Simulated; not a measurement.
## K2SnCl6 (P2_1/c): V_Cl (site 2), q = 0

One charge state (0) of a vacancy in K2SnCl6 (P2_1/c), run in a cell of 54 host atoms with 1 Cl taken out.

Method: plane-wave PAW DFT, PBEsol; relaxation and single points of a defect supercell.

Report form: the programs' logs are mostly left out.

## 1. The structure

The cell holds 53 atoms: 12 K, 6 Sn and 35 Cl. Its edges and angles: a = 15.861 Å, b = 10.129 Å, c = 12.111 Å, α = 66.5°, β = 120.6°, γ = 106.8°. It derives from K2SnCl6 (space group P2_1/c). Nearest the centre at fractional (0.518, 0.260, 0.469): Sn14 at 2.45 Å, K8 at 3.24 Å, K4 at 3.38 Å, K12 at 3.39 Å, Cl52 at 3.46 Å, Cl35 at 3.46 Å, Cl49 at 3.47 Å, Cl30 at 3.48 Å.

The host's dielectric constants go in as inputs: 2.87 for the electrons alone, principal values (5.71, 6.14, 6.27) with the ions, from a response run on this crystal (DFPT, PBEsol) at that run's own cell.

The cell's shortest repeat is 10.1 Å.

The run is spin-polarised, with the moment locked to 1 μB.

## 2. Relaxation, PBEsol

Each atom starts 0.05 Å or so off its site in a random direction. Forces are taken at one point at (¼, ¼, ¼). The electron count is odd, so at least one spin is unpaired; this run locks the moment at 1 μB.

Contents of q0_M1.relax/input.yaml:

```yaml
crystal:
  lattice:
    - [14.09296941, 7.27671079, 0.02961497]
    - [-7.0464847, 7.27671079, -0.01480748]
    - [-6.96944623, 0.0, 9.90513841]
  atoms:
    - { symbol: K, position: [0.05718115, 0.38136179, 0.7491195] }
    - { symbol: K, position: [0.39051448, 0.04802845, 0.7491195] }
    - { symbol: K, position: [0.72384781, 0.71469512, 0.7491195] }
    - { symbol: K, position: [0.27615219, 0.28530488, 0.2508805] }
    - { symbol: K, position: [0.60948552, 0.95197155, 0.2508805] }
    - { symbol: K, position: [0.94281885, 0.61863821, 0.2508805] }
    - { symbol: K, position: [0.26481919, 0.79663787, 0.2491195] }
    - { symbol: K, position: [0.59815252, 0.46330454, 0.2491195] }
[... 42 atom lines left out ...]
    - { symbol: Cl, position: [0.89393483, 0.61353723, 0.74192914] }
    - { symbol: Cl, position: [0.10606517, 0.38646277, 0.25807086] }
    - { symbol: Cl, position: [0.4393985, 0.05312944, 0.25807086] }
    - { symbol: Cl, position: [0.77273183, 0.7197961, 0.25807086] }
  supercell: [1, 1, 1]
  defects: [{ vacancy: 25 }]
basis:
  ecutwfc: 420
  xc_grid: 2
hamiltonian:
  xc: pbesol
kpoints:
  mp_grid: { grid: [1, 1, 1], shift: [0.25, 0.25, 0.25] }
magnetization:
  spin_polarized: true
  initial_magnetization: 1
  spin_locking: { lock_magnetization: hard }
scf:
  occupations: { method: fixed }
  max_iter: 100
output:
  forces: true
  charged_corrections:
    epsilon: 2.87
    static_epsilon: [[6.18, 0.0, -0.06], [0.0, 5.71, 0.0], [-0.06, 0.0, 6.23]]
relax:
  f_tol: 0.02
  max_steps: 80
  random_displacement: { amplitude: 0.05, seed: 8399 }
checkpoint:
  write: "../q0_M1.relax.run"
  compress: false
  write_wavefunctions: true
  write_every: 100000
```

Command:

```
$ dft run input.yaml --threads 4 --pin off --max-ram 7536MiB --backend cpu --events-out ev --progress --plain --runs-dir out
```

The job ended after 82 s (4 threads of Intel Xeon 6975P-C (Granite Rapids), shared host; peak memory 4.3 GiB).

Step by step:

| step | energy less that of the first step (eV) | largest force component (eV/Å) |
| --- | --- | --- |
| 1 | 0.0000 | 1.1380 |
| 2 | -0.4973 | 0.2313 |
| 3 | -0.5658 | 0.1042 |
| 4 | -0.5875 | 0.0278 |
| 5 | -0.5887 | 0.0107 |

The atoms that moved most (Å, from the sites as typed, ahead of the random displacement, the mean shift of all atoms taken out):

| atom | dx | dy | dz | length |
| --- | --- | --- | --- | --- |
| K4 | -0.122 | -0.214 | -0.137 | 0.282 |
| K8 | 0.065 | 0.127 | -0.195 | 0.241 |
| Cl49 | -0.122 | 0.117 | 0.139 | 0.220 |
| K12 | 0.130 | 0.008 | 0.144 | 0.194 |
| Cl52 | -0.125 | 0.136 | -0.058 | 0.193 |
| Cl30 | -0.165 | 0.004 | 0.024 | 0.167 |
| K5 | -0.141 | 0.075 | 0.035 | 0.163 |
| Cl43 | -0.025 | -0.151 | 0.033 | 0.156 |

The largest force component ends at 0.0107 eV/Å, within the tolerance of 0.02 eV/Å. The energy fell by 0.59 eV, counted from the randomly displaced start.

The atoms nearest to the centre after the run:

| atom | distance (Å) |
| --- | --- |
| Sn14 | 2.460 |
| Cl52 | 3.355 |
| Cl35 | 3.435 |
| K8 | 3.483 |
| Cl49 | 3.484 |
| Cl30 | 3.509 |
| K12 | 3.562 |
| Cl37 | 3.638 |
| K4 | 3.646 |

## 3. Single point on the relaxed structure

The relaxed structure is kept and the sampling changed to a 2×2×2 shifted mesh. This run also reports how far each state near the gap is spread, and the spin density at the nuclei.

The sampling is now a 2×2×2 shifted mesh.

Contents of q0_M1.point/input.yaml:

```yaml
crystal:
  checkpoint: "../q0_M1.relax.run"
  host: checkpoint
basis:
  ecutwfc: 420
  xc_grid: 2
hamiltonian:
  xc: pbesol
kpoints:
  mp_grid: { grid: [2, 2, 2], shift: [0.5, 0.5, 0.5] }
magnetization:
  spin_polarized: true
  initial_magnetization: 1
  spin_locking: { lock_magnetization: hard }
scf:
  occupations: { method: fermi_dirac, width: 0.01 }
  max_iter: 100
output:
  forces: true
  eigenvalues: true
  charged_corrections:
    epsilon: 2.87
    static_epsilon: [[6.18, 0.0, -0.06], [0.0, 5.71, 0.0], [-0.06, 0.0, 6.23]]
    defect_position: [0.517569, 0.259547, 0.468699]
  eigenstates: { localisation: true }
  populations: true
  efg: {}
  band_densities: [{ bands: [v1, v1] }, { bands: [c1, c1] }]
  write_density: true
  write_potential: true
  volumetric_format: npy
  elf: true
checkpoint:
  read: "../q0_M1.relax.run"
  write: "../q0_M1.point.run"
  compress: false
  write_wavefunctions: false
  write_every: 100000
```

It took 1.8 min on 4 threads; peak memory 5.2 GiB; 6.9 min of CPU time.

Under PBEsol at a 2×2×2 shifted mesh the largest force component on this structure is 0.01 eV/Å.

From eigenstates.tsv, first k-point; energies on the run's zero. The participation number counts the atoms that a state is spread over, of 53; bands count from 0.

| spin | band | energy (eV) | occupation | participation | largest share on | share |
| --- | --- | --- | --- | --- | --- | --- |
| down | 212 | 1.343 | 1.00 | 27.9 | Cl42 | 0.06 |
| down | 213 | 1.370 | 1.00 | 22.1 | Cl47 | 0.09 |
| down | 214 | 1.376 | 1.00 | 28.9 | Cl49 | 0.07 |
| down | 215 | 1.386 | 1.00 | 22.2 | Cl27 | 0.07 |
| down | 216 | 1.420 | 1.00 | 30.6 | Cl52 | 0.06 |
| down | 217 | 1.508 | 1.00 | 7.6 | Cl52 | 0.21 |
| down | 218 | 4.021 | 0.00 | 5.4 | Sn14 | 0.33 |
| down | 219 | 4.607 | 0.00 | 23.7 | Sn16 | 0.10 |
| down | 220 | 4.764 | 0.00 | 22.0 | Sn18 | 0.12 |
| down | 221 | 4.933 | 0.00 | 26.7 | Sn18 | 0.09 |
| down | 222 | 4.942 | 0.00 | 27.0 | Sn17 | 0.09 |
| up | 213 | 1.362 | 1.00 | 26.2 | Cl29 | 0.07 |
| up | 214 | 1.367 | 1.00 | 20.9 | Cl43 | 0.09 |
| up | 215 | 1.379 | 1.00 | 21.5 | Cl25 | 0.08 |
| up | 216 | 1.402 | 1.00 | 28.8 | Cl50 | 0.06 |
| up | 217 | 1.463 | 1.00 | 11.3 | Cl52 | 0.15 |
| up | 218 | 3.594 | 1.00 | 5.1 | Sn14 | 0.34 |
| up | 219 | 4.605 | 0.00 | 23.7 | Sn16 | 0.10 |
| up | 220 | 4.751 | 0.00 | 20.8 | Sn18 | 0.12 |
| up | 221 | 4.931 | 0.00 | 26.7 | Sn18 | 0.09 |
| up | 222 | 4.941 | 0.00 | 27.3 | Sn17 | 0.09 |
| up | 223 | 4.964 | 0.00 | 21.7 | Sn16 | 0.11 |

Under PBEsol at the first k-point of a 2×2×2 shifted mesh, the highest filled state is spin up, spread over 5 of 53 atoms, and the lowest empty one, 0.43 eV above it, is spin down, spread over 5 of 53 atoms.

Löwdin populations of the atoms near the centre, and their excess over far atoms of the same element, which can also hold differences between inequivalent host sites (the log counts sites from 0):

| atom | distance from the centre (Å) | electrons | excess |
| --- | --- | --- | --- |
| Sn14 | 2.46 | 13.166 | 0.286 |
| Cl52 | 3.36 | 7.427 | 0.041 |
| Cl35 | 3.44 | 7.438 | 0.051 |
| K8 | 3.48 | 8.231 | -0.014 |
| Cl49 | 3.48 | 7.416 | 0.030 |
| Cl30 | 3.51 | 7.430 | 0.043 |
| K12 | 3.56 | 8.241 | -0.003 |
| Cl37 | 3.64 | 7.389 | 0.002 |

The largest moments in the atoms' spheres: Sn14 0.18, Cl49 0.12, Cl52 0.12, Cl35 0.11, Cl30 0.11, Cl28 0.02 μB.

Isotropic hyperfine couplings from the contact spin densities (Fermi contact term with core polarisation, no dipolar part), the largest:

| atom | isotope | distance from the centre (Å) | contact spin density (e/Å³) | A (MHz) |
| --- | --- | --- | --- | --- |
| Sn14 | 119Sn | 2.46 | 64.2 | -15941.9 |
| Sn17 | 119Sn | 5.36 | 0.361 | -89.7 |
| Sn16 | 119Sn | 7.45 | 0.352 | -87.5 |
| Sn18 | 119Sn | 5.85 | 0.323 | -80.3 |
| Sn13 | 119Sn | 6.05 | 0.176 | -43.8 |
| Cl52 | 35Cl | 3.36 | 0.553 | 35.9 |
| Cl49 | 35Cl | 3.48 | 0.525 | 34.1 |
| Cl35 | 35Cl | 3.44 | 0.518 | 33.6 |
| Cl30 | 35Cl | 3.51 | 0.487 | 31.7 |
| Sn15 | 119Sn | 5.42 | 0.108 | -26.9 |

Spin density in the ab plane at fractional z = 0.469, through the centre, with atoms of Sn and Cl within 0.45 Å of it.

Ten even steps from '0' (-0.02 e/Å³) to '9' (0.10 e/Å³), each cell a mean:
```
11111111112477265123323321111111111111111111
11111111112453132112222211111111111111111111
11111111112221111111111111111111111111111111
11111111111111111111111111111111111111111111
11111111111111111111221111111111111111111111
11111111111111111111111111111111111111111111
11111111111111111111111111111111111111111111
11111111111111111111111111111111111111111111
11111111111111111111111111111111111111111111
11111111111111111111111111111111111111111111
11111111111111111111111111111111111111111111
11111111111111111111111111111111111111111111
11111111111111111111111111111111111111111111
11111111111111111111111111111111111111111111
11111111111111111111111111111111111111111111
11111111111111111111111111111111111111111111
11111111111111111111111111111111111111111111
11111111111111111111111111111111111111111111
11111111111111111111122222111111111111111111
11111111111111111112234432111111111111111111
11111111111111111112467642112111111111111111
11111111111111122124799852123112211111111111
11111111111121244225754642133112211111111111
11111111112243277224401431122112111111111111
```
Columns run along a (15.9 Å), rows up along b (10.1 Å). Atoms in or near the plane, at fractional coordinates: Sn at (0.17, 0.33), Sn at (0.50, 0.00), Sn at (0.83, 0.67), Cl at (0.19, 0.59), Cl at (0.85, 0.92), Cl at (0.32, 0.98), Cl at (0.66, 0.65), Cl at (0.00, 0.31).

Valence density in the ab plane at fractional z = 0.469, through the centre, with atoms of Sn and Cl within 0.45 Å of it. It is the smooth field of the valence electrons, not physical close to the nuclei.

Ten steps, logarithmic in the rise over the least value, from '0' (0 e/Å³) to '9' (10 e/Å³), each cell a mean:
```
00011110001355455335787421233211002455654200
00000000001356654223443211111100013563554100
00000000001234432112332110000000013565543100
11000000000112110123343210000000012455431111
32100000000000000134554210000011112333321123
43200000000000001245554210011222212344322344
54200001222100001245543100124554324687533455
43100123444210000123321000245565436898633455
31000245565310000011110001355455436887422344
10001355355310000000000001356654324553211222
00001356554210000000000001244432122332110000
00001345542101111000000000122211123443100000
11111233321112322100000000000001245553200000
33221244432234443100000000000001356653200012
55433478743345553100000000000001355542100134
56534699743345542100000000000001234321001356
46534688632344421000000000000000111100002454
65323454311122210000000000000000000000002456
43212332210000000000000000000000000000001344
11112343210000000000001000011111000000000122
00124554310000111101122211123332100000000000
00235654310012333212344422235543100000000000
01235553200134554323577632345543100011221000
00123332101245555435798632345432000134443100
```
Columns run along a (15.9 Å), rows up along b (10.1 Å). Atoms in or near the plane, at fractional coordinates: Sn at (0.17, 0.33), Sn at (0.50, 0.00), Sn at (0.83, 0.67), Cl at (0.19, 0.59), Cl at (0.85, 0.92), Cl at (0.32, 0.98), Cl at (0.66, 0.65), Cl at (0.00, 0.31).

Electrostatic potential energy in the ab plane at fractional z = 0.469, through the centre, with atoms of Sn and Cl within 0.45 Å of it. With pseudopotentials it is smooth inside the atoms' cores, unlike the true potential.

Ten even steps from '0' (-37 eV) to '9' (9 eV), each cell a mean:
```
99999999999830004875686579998999999830038999
99999999999851148886556789999999999500028999
99999999999987789988778999999999998400169999
99999999999999999998878999999999999744689999
99999999999999999987457999999999999877889999
68999999999999999984237999999999998655578876
48999999999999999985468999997557885587468742
68999998667999999998899999971003765999568744
99999972004899999999999999830003765896588888
99999830004899999999999999840037875455799999
99999830027999999999999999986689987778999999
99999864579999999999999999999999998778999999
99999887788999999999999999999999974358999999
99998755568887678999999999999999851148999999
45787568657863258999999999999999853369999986
00575599757863479999999999999999987899999840
00575587568887899999999999999999999999999710
14886555689999999999999999999999999999999720
78998778899999999999999999999999999999999876
99998878999999999999999999999999999999999999
99997447999999999999888889998889999999999999
99985126999999889998755578986578999999999999
99985358999996336886577568874469999999999999
99998889999961002775799568876689999986579999
```
Columns run along a (15.9 Å; values clipped at the 3rd and 97th percentile), rows up along b (10.1 Å). Atoms in or near the plane, at fractional coordinates: Sn at (0.17, 0.33), Sn at (0.50, 0.00), Sn at (0.83, 0.67), Cl at (0.19, 0.59), Cl at (0.85, 0.92), Cl at (0.32, 0.98), Cl at (0.66, 0.65), Cl at (0.00, 0.31).

## 4. A variation

The first relaxation is repeated from undisplaced atoms, with a change in its input.

Contents of q0_M1.try0/input.yaml:

```yaml
crystal:
  lattice:
    - [14.09296941, 7.27671079, 0.02961497]
    - [-7.0464847, 7.27671079, -0.01480748]
    - [-6.96944623, 0.0, 9.90513841]
  atoms:
    - { symbol: K, position: [0.05718115, 0.38136179, 0.7491195] }
    - { symbol: K, position: [0.39051448, 0.04802845, 0.7491195] }
    - { symbol: K, position: [0.72384781, 0.71469512, 0.7491195] }
[... 1 atom line left out ...]
    - { symbol: K, position: [0.60948552, 0.95197155, 0.2508805] }
[... 3 atom lines left out ...]
    - { symbol: K, position: [0.93148586, 0.12997121, 0.2491195] }
[... 3 atom lines left out ...]
    - { symbol: Sn, position: [0.16666667, 0.33333333, 0.5] }
[... 1 atom line left out ...]
    - { symbol: Sn, position: [0.83333333, 0.66666667, 0.5] }
[... 15 atom lines left out ...]
    - { symbol: Cl, position: [0.3301787, 0.97666716, 0.46415907] }
    - { symbol: Cl, position: [0.66351204, 0.64333383, 0.46415907] }
[... 2 atom lines left out ...]
    - { symbol: Cl, position: [0.33648796, 0.35666617, 0.53584093] }
    - { symbol: Cl, position: [0.6698213, 0.02333284, 0.53584093] }
[... 1 atom line left out ...]
    - { symbol: Cl, position: [0.61104654, 0.39642552, 0.75807086] }
[... 5 atom lines left out ...]
    - { symbol: Cl, position: [0.38895346, 0.60357448, 0.24192914] }
[... 5 atom lines left out ...]
    - { symbol: Cl, position: [0.5606015, 0.94687056, 0.74192914] }
[... 2 atom lines left out ...]
    - { symbol: Cl, position: [0.4393985, 0.05312944, 0.25807086] }
    - { symbol: Cl, position: [0.77273183, 0.7197961, 0.25807086] }
  supercell: [1, 1, 1]
  defects: [{ vacancy: 25 }]
basis:
  ecutwfc: 420
  xc_grid: 2
hamiltonian:
  xc: pbesol
kpoints:
  mp_grid: { grid: [1, 1, 1], shift: [0.25, 0.25, 0.25] }
magnetization:
  spin_polarized: true
  initial_magnetization: 1
  spin_locking: { lock_magnetization: hard }
scf:
  occupations: { method: fermi_dirac, width: 0.01 }
  max_iter: 100
output:
  forces: true
  charged_corrections:
    epsilon: 2.87
    static_epsilon: [[6.18, 0.0, -0.06], [0.0, 5.71, 0.0], [-0.06, 0.0, 6.23]]
    defect_position: [0.517569, 0.259547, 0.468699]
relax:
  f_tol: 0.02
  max_steps: 40
  escape_saddle: false
```

The job ended after 93 s (4 threads; peak memory 4.1 GiB).

The change under test: symmetric start. Keys that steer the run, such as step limits, occupations and the start, can differ too, as the input shows.

Relaxation path:

| step | energy less that of the first step (eV) | largest force component (eV/Å) |
| --- | --- | --- |
| 1 | 0.0000 | 0.8551 |
| 2 | -0.2335 | 0.2529 |
| 3 | -0.2598 | 0.0596 |
| 4 | -0.2721 | 0.0311 |
| 5 | -0.2740 | 0.0319 |
| 6 | -0.2750 | 0.0069 |

The atoms that moved most (Å):

| atom | dx | dy | dz | length |
| --- | --- | --- | --- | --- |
| K4 | -0.123 | -0.219 | -0.141 | 0.288 |
| K8 | 0.069 | 0.123 | -0.190 | 0.236 |
| Cl49 | -0.119 | 0.115 | 0.140 | 0.217 |
| Cl52 | -0.127 | 0.133 | -0.060 | 0.193 |
| K12 | 0.126 | 0.011 | 0.141 | 0.190 |
| Cl30 | -0.167 | 0.007 | 0.024 | 0.169 |
| K5 | -0.138 | 0.077 | 0.036 | 0.162 |
| Cl35 | -0.016 | 0.155 | 0.033 | 0.159 |

With the change (symmetric start) the relaxation ends 0.000 eV below the first, level with it.

## 5. What came out

```
charge                                                                 : 0
total moment                                                           : 1.00 μB, locked in the input
energy gained in the first finished relaxation of this state as set up : 0.59 eV, from the randomly displaced start
largest displacement from the ideal sites                              : 0.28 Å
atoms nearest to the centre                                            : Sn 2.46, Cl 3.36, Cl 3.44, K 3.48, Cl 3.48, Cl 3.51, K 3.56 Å
highest filled state at the first k-point                              : spin up, spread over 5 of 53 atoms
lowest empty state at the first k-point                                : 0.43 eV above it, spin down, spread over 5 of 53 atoms
largest moment in an atom's sphere                                     : 0.18 μB on Sn14
largest contact hyperfine coupling                                     : -15942 MHz (119Sn, Sn14)
```

What this shows: At charge 0 the cell relaxes by 0.59 eV from its start (a figure that depends in part on that start) in its first finished relaxation; after the last one (PBEsol) atoms stand up to 0.28 Å from the ideal sites; at the first k-point the highest filled state is spread over 5 of 53 atoms and the lowest empty one lies 0.43 eV above it. The energy fell by 0.589 eV from the randomly displaced start; against the sites as typed, K4 ends farthest off, by 0.28 Å, once the mean shift is taken out. With the change (symmetric start) the relaxation ends 0.000 eV below the first, level with it. Keep in mind: PBEsol makes the gap too small and tends to spread out bound carriers; spin–orbit coupling, which can matter with heavy atoms, is left out.

[Logs are printed without paths, hosts, clocks, repeated set-up lines and the standing remarks that a program may print on its own settings, such as how far it seeks lower states.]

[Hosts, paths, dates, database ids (printed as entryN), source tags and the programs' standing remarks are cut or masked in the printed files.]

[A defect's name tells the site on which it was built; relaxed atoms can leave that site.]

[For some hosts the program warned that the k-mesh of the response run may be too coarse for force constants and the static dielectric constant; such warnings are not shown here.]
